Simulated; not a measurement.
## Si2Mo (I4/mmm): energy less the reference against strain, fitted and tested on a withheld row

The database entry behind the starting cell is an old determination (1927), so it need not match the best structure at ambient conditions.

System: Si2Mo (I4/mmm), 2 Si and 1 Mo in the cell. From the study “Si2Mo (I4/mmm): modes against biaxial strain in the (001) plane, that of a and b”.

Method: DFT PBEsol, scalar-relativistic, plane waves, PAW; PAW set soft_1. Settings shared by all rows: cutoff 420 eV. The PAW files were made for PBE; the program adapts parts of them to the functional of the run, but their partial waves stay those of PBE, an approximation that was not tested in this session. Only the zone centre was solved, so an instability at another wavevector cannot show here.

Stress is positive in compression; energies are extrapolated to zero smearing, and E0 is that at rest; the edges not held and the atoms are relaxed in each cell; all runs use 20×20×20 k points and Methfessel-Paxton smearing of 0.2 eV.

The table, with one value held back:

```
strain (%)  energy less the reference (meV/atom)
        -4                                 72.25
        -3                                 39.90
        -2                                 17.38
        -1                                     ?
         0                                  0.00
         1                                  4.07
         2                                 15.90
         3                                 34.95
         4                                 60.65
```

Choose a law, fit it, and give the withheld energy less the reference (strain = -1 %).

**Law.** Counted from rest, the energy starts with the square of the strain, and a cubic term holds the first anharmonic part. In symbols, E = c2 x² + c3 x³, x in %, with energy less the reference in meV/atom.

**Fit.** Least squares on 7 rows gives c2 = 4.1546 and c3 = -0.090804.

```
strain (%)  computed     fit  computed − fit
        -4     72.25  72.285          -0.035
        -3     39.90  39.843           0.057
        -2     17.38  17.345           0.035
         1      4.07   4.064           0.006
         2     15.90  15.892           0.008
         3     34.95  34.940           0.010
         4     60.65  60.662          -0.012
```

The cubic term is negative, so stretching costs less than compression of the same size.

**Prediction.** At strain = -1 % the law predicts 4.245 meV/atom. The computed value is 4.26 meV/atom, 0.015 above the prediction. The row lies between fitted rows, so this is an interpolation. The miss is smaller than the rms residual of the fit, 0.029.

Wall times in the study that this comes from, which may hold more runs than are used here (PBEsol, Si2Mo, 3 atoms, cutoff 420 eV), all on 4 threads of Arm Neoverse V1, shared host:

| run | k-mesh | runs | wall time |
| --- | --- | --- | --- |
| cell relaxation | 18×18×18 | 1 | 19 s |
| cell relaxation | 20×20×20 | 9 | 20 to 34 s each |
| DFPT phonons | 20×20×20 | 9 | 90 to 97 s each |

[Logs are printed without paths, hosts, clocks, repeated set-up lines and the standing remarks that a program may print on its own settings, such as how far it seeks lower states.]

[Hosts, paths, dates, database ids (printed as entryN), source tags and the programs' standing remarks are cut or masked in the printed files.]
